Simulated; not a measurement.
# GdIn5Rh: which magnetic order is lowest, part 2 of 2

Does GdIn5Rh prefer parallel or opposed moments?

Plane-wave spin-polarised DFT; first run at LDA with U = 6 eV on Gd f; each input names its own settings.

So far, largest site moment (μB): step 2 (run 1 (ferro +)) 7.12.

### Step 3. Start 2: antiferro q=(1/2,1/2,0) +−

Level of this step: LDA with U = 6 eV on Gd f; plane-wave spin-polarised DFT, collinear, default PAW files, self-consistent single point.

Wavevectors q are in fractions of the reciprocal vectors of the first cell as typed.

Opposed moments come next; the k mesh has the same density, so that energies compare.

The cell is doubled to 14 atoms to hold this order.

File input.yaml:

```yaml
crystal:
  lattice:
    - [9.29170258, 0.0, 0.0]
    - [4.64585129, 4.64585129, 0.0]
    - [0.0, 0.0, 7.47232489]
  atoms:
    - { symbol: Gd, position: [0.0, 0.0, 0.0], spin: 7.0 }
    - { symbol: Gd, position: [0.5, 0.0, 0.0], spin: -7.0 }
    - { symbol: In, position: [0.75, 0.5, 0.30212564] }
    - { symbol: In, position: [0.25, 0.5, 0.30212564] }
    - { symbol: In, position: [0.75, 0.5, 0.69787436] }
    - { symbol: In, position: [0.25, 0.5, 0.69787436] }
    - { symbol: In, position: [0.25, 0.0, 0.30212564] }
    - { symbol: In, position: [0.75, 0.0, 0.30212564] }
    - { symbol: In, position: [0.25, 0.0, 0.69787436] }
    - { symbol: In, position: [0.75, 0.0, 0.69787436] }
    - { symbol: In, position: [0.0, 0.5, 0.0] }
    - { symbol: In, position: [0.5, 0.5, 0.0] }
    - { symbol: Rh, position: [0.0, 0.0, 0.5] }
    - { symbol: Rh, position: [0.5, 0.0, 0.5] }
magnetization:
  spin_polarized: true
kpoints:
  mp_grid: { grid: [4, 8, 6] }
hamiltonian:
  xc: lda
  hubbard: { sites: [{ species: Gd, l: f, u_eff: 6.0 }] }
scf:
  occupations: { method: fermi_dirac, width: 0.15 }
  lower_state_search: "off"
checkpoint:
  write: ground.run
  compress: false
  write_wavefunctions: false
  write_every: 100000
```

On the command line:

```console
$ dft run input.yaml --threads 8 --pin off --max-ram 15360MiB --backend cpu --events-out ev --progress --plain --runs-dir out
```

Numbers of over 12 decimals in the logs are rounded to 6 here.

What it wrote:

```text
[...]
Crystal: 14 atoms, lattice volume = 322.564 Å³
Basis set: ecut = 420 eV, 6325 PW (Γ)
Bands: 129, of which v1, the nominal top of the filled ones, is band 100 counted from 1 (99 counted from 0)
Symmetry: 16 space group operations
[...]
k-points: 36 of 192
[...]
Starting moments: Σ|m| = 14 μB on 2 of 14 sites
Starting magnetic order: antiferromagnet; a translation exchanges its spin sublattices: spin-degenerate at every k-point
[...]
SCF iter   1: F=—  HF=-85439.686902 eV  |F-HF|=—  |Δ(HF+E_count)|=         —  Δρ=2.99e-1 (↑2.99e-1 ↓2.99e-1)  dr2=2.07e3  dr2_m=4.59e1  M=0.000 μB ∫|m|=3.110 μB  β_m=0.30  ethr=3.10e-3  ⟨swp⟩=6.2  Hψ=17505  notcnv=0  defer=26
[...]
SCF iter  17: F=-85389.218276 eV  HF=-85389.218276 eV  |F-HF|=5.54e-8  |Δ(HF+E_count)|=   2.87e-7  Δρ=1.70e-6 (↑1.70e-6 ↓1.70e-6)  dr2=8.87e-8  dr2_m=3.51e-11  M=0.000 μB ∫|m|=14.713 μB  ethr=5.00e-11  ⟨swp⟩=9.8  Hψ=20868  notcnv=0
SCF 1, on 129 bands, converged in 17 iterations: F = -85389.218276 eV; the run's SCF on all bands comes behind
[...]
SCF converged after 17 iterations
Magnetization: 0.0000 μB (100.0000 up, 100.0000 down)
Absolute magnetization: 14.7214 μB (∫|ρ↑−ρ↓|, with the PAW one-centre terms)
[...]
Per-site moments (μB) at R_I (Å): [(7.139192, 1.336185), (-7.139192, 1.336185), (1.518901406530902e-18, 1.135851), (3.23483416256209e-17, 1.135851), (9.277088893469506e-18, 1.135851), (1.746139942555348e-16, 1.135851), (9.146595725380617e-17, 1.135851), (1.2473773902554913e-16, 1.135851), (-2.5738137529039144e-16, 1.135851), (6.309441534146315e-16, 1.135851), (-2.667970106445627e-16, 1.336185), (2.667970106445627e-16, 1.336185), (0.00996746, 1.135851), (-0.00996746, 1.135851)]
Free energy (F): -85389.218276 eV
[...]
Internal energy: -85388.842523 eV  (E = F + TS)
E sigma→0 (E₀):  -85389.030400 eV
Entropy (-TS):   -0.375753 eV (-26.839 meV/atom)
Fermi energy:    12.608122 eV
[...]
--- Band table (eV; the first three rows and the last of 72) ---
  k-point 0 ↑: bands = [... 96 lower, 10.9536, 11.3111, 11.3111, 11.7316, 12.8931, 13.2091, 13.2091, 13.8044, ... 25 higher]
  k-point 1 ↑: bands = [... 96 lower, 10.9408, 11.4019, 11.4019, 12.0531, 12.8773, 12.9574, 13.0544, 13.0544, ... 25 higher]
  k-point 2 ↑: bands = [... 96 lower, 11.1927, 11.6296, 11.6296, 11.8741, 12.5067, 12.8312, 12.8312, 13.1629, ... 25 higher]
  k-point 35 ↓: bands = [... 96 lower, 11.4340, 12.1772, 12.1797, 12.9929, 13.0855, 13.1121, 13.3362, 13.5116, ... 25 higher]
Bands: 132, of which v1, the nominal top of the filled ones, is band 100 counted from 1 (99 counted from 0)
[...]
SCF iter   3: F=-85389.218276 eV  HF=-85389.218276 eV  |F-HF|=1.04e-8  |Δ(HF+E_count)|=  5.38e-10  Δρ=7.74e-7 (↑7.74e-7 ↓7.74e-7)  dr2=2.04e-8  dr2_m=1.10e-11  M=0.000 μB ∫|m|=14.713 μB  ethr=2.21e-11  ⟨swp⟩=1.0  Hψ=12578  notcnv=0
SCF 2 converged in 3 iterations: F = -85389.218276 eV  dr2 = 2.04e-8
SCF converged after 20 iterations (17 of them on 129 bands)
Magnetization: 0.0000 μB (100.0000 up, 100.0000 down)
Absolute magnetization: 14.7214 μB (∫|ρ↑−ρ↓|, with the PAW one-centre terms)
[...]
Per-site moments (μB) at R_I (Å): [(7.139190, 1.336185), (-7.139190, 1.336185), (3.490006625404026e-16, 1.135851), (-2.6713273474271037e-17, 1.135851), (6.179554078633366e-17, 1.135851), (1.7314291895565025e-16, 1.135851), (1.8757912633475366e-16, 1.135851), (-8.044712785831944e-17, 1.135851), (-1.3667089490545918e-17, 1.135851), (2.1883137144838934e-16, 1.135851), (-1.204173251058734e-15, 1.336185), (1.204173251058734e-15, 1.336185), (0.00996769, 1.135851), (-0.00996769, 1.135851)]
Free energy (F): -85389.218276 eV
[...]
Internal energy: -85388.842522 eV  (E = F + TS)
E sigma→0 (E₀):  -85389.030399 eV
Entropy (-TS):   -0.375755 eV (-26.840 meV/atom)
Fermi energy:    12.608132 eV
[...]
--- Band table (eV; the first three rows and the last of 72) ---
  k-point 0 ↑: bands = [... 96 lower, 10.9536, 11.3111, 11.3111, 11.7316, 12.8931, 13.2092, 13.2092, 13.8044, ... 28 higher]
  k-point 1 ↑: bands = [... 96 lower, 10.9409, 11.4019, 11.4019, 12.0531, 12.8773, 12.9574, 13.0544, 13.0544, ... 28 higher]
  k-point 2 ↑: bands = [... 96 lower, 11.1927, 11.6297, 11.6297, 11.8742, 12.5068, 12.8312, 12.8312, 13.1629, ... 28 higher]
  k-point 35 ↓: bands = [... 96 lower, 11.4340, 12.1772, 12.1797, 12.9930, 13.0856, 13.1121, 13.3362, 13.5117, ... 28 higher]
Occupation matrices written to <dir>
```

It took 37 s on 8 threads of Arm Neoverse V2, shared host; peak memory 3.7 GiB.

Site moment by atom:

```csv
atom,site moment (μB)
Gd1,7.14
Gd2,-7.14
In3,0.00
In4,0.00
In5,0.00
In6,0.00
In7,0.00
In8,0.00
In9,0.00
In10,0.00
In11,0.00
In12,0.00
Rh13,0.01
Rh14,-0.01
```

The run ends antiferromagnetic, with moments up to 7.14 μB, 0.572 meV an atom below the first run in free energy.

### Step 4. Start 3: antiferro q=(0,1/2,0) +−

The density is converged from the given moments; the state reached depends on that start.

The cell is doubled to 14 atoms to hold this order.

This run holds the same structure in another cell (a 9.292 → 4.646 Å, b 6.570 → 9.292 Å, γ 45.0 → 90.0°).

input.yaml, the sections that differ from step 3:

```yaml
crystal:
  lattice:
    - [4.64585129, 0.0, 0.0]
    - [0.0, 9.29170258, 0.0]
    - [0.0, 0.0, 7.47232489]
  atoms:
    - { symbol: Gd, position: [0.0, 0.0, 0.0], spin: 7.0 }
    - { symbol: Gd, position: [0.0, 0.5, 0.0], spin: -7.0 }
    - { symbol: In, position: [0.0, 0.25, 0.30212564] }
    - { symbol: In, position: [0.0, 0.75, 0.30212564] }
    - { symbol: In, position: [0.0, 0.25, 0.69787436] }
    - { symbol: In, position: [0.0, 0.75, 0.69787436] }
    - { symbol: In, position: [0.5, 0.0, 0.30212564] }
    - { symbol: In, position: [0.5, 0.5, 0.30212564] }
    - { symbol: In, position: [0.5, 0.0, 0.69787436] }
    - { symbol: In, position: [0.5, 0.5, 0.69787436] }
    - { symbol: In, position: [0.5, 0.25, 0.0] }
    - { symbol: In, position: [0.5, 0.75, 0.0] }
    - { symbol: Rh, position: [0.0, 0.0, 0.5] }
    - { symbol: Rh, position: [0.0, 0.5, 0.5] }
kpoints:
  mp_grid: { grid: [8, 4, 6] }
# magnetization, hamiltonian, scf, checkpoint: as in step 3
```

What it wrote:

```text
[...]
Crystal: 14 atoms, lattice volume = 322.564 Å³
Basis set: ecut = 420 eV, 6333 PW (Γ)
Bands: 129, of which v1, the nominal top of the filled ones, is band 100 counted from 1 (99 counted from 0)
Symmetry: 8 space group operations
[...]
k-points: 60 of 192
[...]
Starting moments: Σ|m| = 14 μB on 2 of 14 sites
[...]
k-point 1 ↑: bands = [... 96 lower, 12.0523, 12.7559, 12.8771, 13.0447, 13.0694, 13.3656, 14.0847, 14.3581, ... 28 higher]
  k-point 2 ↑: bands = [... 96 lower, 11.8745, 12.3397, 12.5045, 12.8235, 12.8336, 12.9749, 13.4568, 13.9185, ... 28 higher]
  k-point 59 ↓: bands = [... 96 lower, 11.1636, 11.2273, 11.2866, 12.0907, 12.1999, 12.9078, 12.9981, 13.3487, ... 28 higher]
Occupation matrices written to <dir>
[key lines of the parts left out:]
SCF converged after 19 iterations (17 of them on 129 bands)
Magnetization: 0.0000 μB (100.0000 up, 100.0000 down)
Free energy (F): -85389.224899 eV
Fermi energy:    12.608028 eV
```

Wall time 56 s (8 threads); peak memory 4.7 GiB; 7.3 min of CPU time.

Site moment by atom:

```csv
atom,site moment (μB)
Gd1,7.15
Gd2,-7.15
In3,0.00
In4,0.00
In5,0.00
In6,0.00
In7,-0.01
In8,0.01
In9,-0.01
In10,0.01
In11,0.00
In12,0.00
Rh13,0.00
Rh14,0.00
```

The run ends antiferromagnetic, with moments up to 7.15 μB, 1.04 meV an atom below the first run in free energy.

### Step 5. Ranking

Lowest of the starts tried; no proof of the ground state. Ranking, by row:

```csv
typed order,final state,order kept,energy over the lowest (meV an atom),energy (meV a magnetic atom),largest moment (μB),net moment (μB a cell),atoms
"antiferro q=(0,1/2,0) +-",antiferromagnetic,yes,0,0,7.145,0,14
"antiferro q=(1/2,1/2,0) +-",antiferromagnetic,yes,0.473,3.311,7.139,0,14
ferro +,ferromagnetic,yes,1.045,7.313,7.121,7.115,7
```

### Step 6. Outcome

| Item | Value |
| --- | --- |
| lowest state found | antiferromagnetic (typed antiferro q=(0,1/2,0) +−) |
| largest site moment in that state | 7.15 μB |
| net moment a cell in that state | 0 μB |
| next state | antiferromagnetic, 3.31 meV a magnetic atom higher |

Of the runs that finished, the antiferromagnetic state from the start «antiferro q=(0,1/2,0) +−» lies lowest, with moments up to 7.15 μB, 3.3 meV a magnetic atom below the next, another antiferromagnetic state. The moments on Gd change by no more than 1 % between the orders, so they keep their size.

What this leaves open: Only free energies at a smearing of 0.15 eV are compared; with states at the Fermi level the differences shift at zero width. Only 3 distinct end states were reached, which is no proof of the ground state: further patterns and wavevectors are not in the ranking. The cell is a computed entry of a database, at its computed volume; whether it is the phase that this substance takes at low temperature was not checked, so the results belong to this structure alone. The program's own search for lower states was off in the run that this rests on. The 4f shell is half filled, so it carries no orbital moment to first order.

[Logs and program files are shortened in this print: banners, set-up blocks, solver, clock and traceback lines can be left out without a mark of their own.]

[Logs are printed without paths, hosts, clocks, repeated set-up lines and the standing remarks that a program may print on its own settings, such as how far it seeks lower states.]

[Hosts, paths, dates, database ids (printed as entryN), source tags and the programs' standing remarks are cut or masked in the printed files.]

[Where a cell is said to come from a database of computed structures, the database is the Materials Project.]
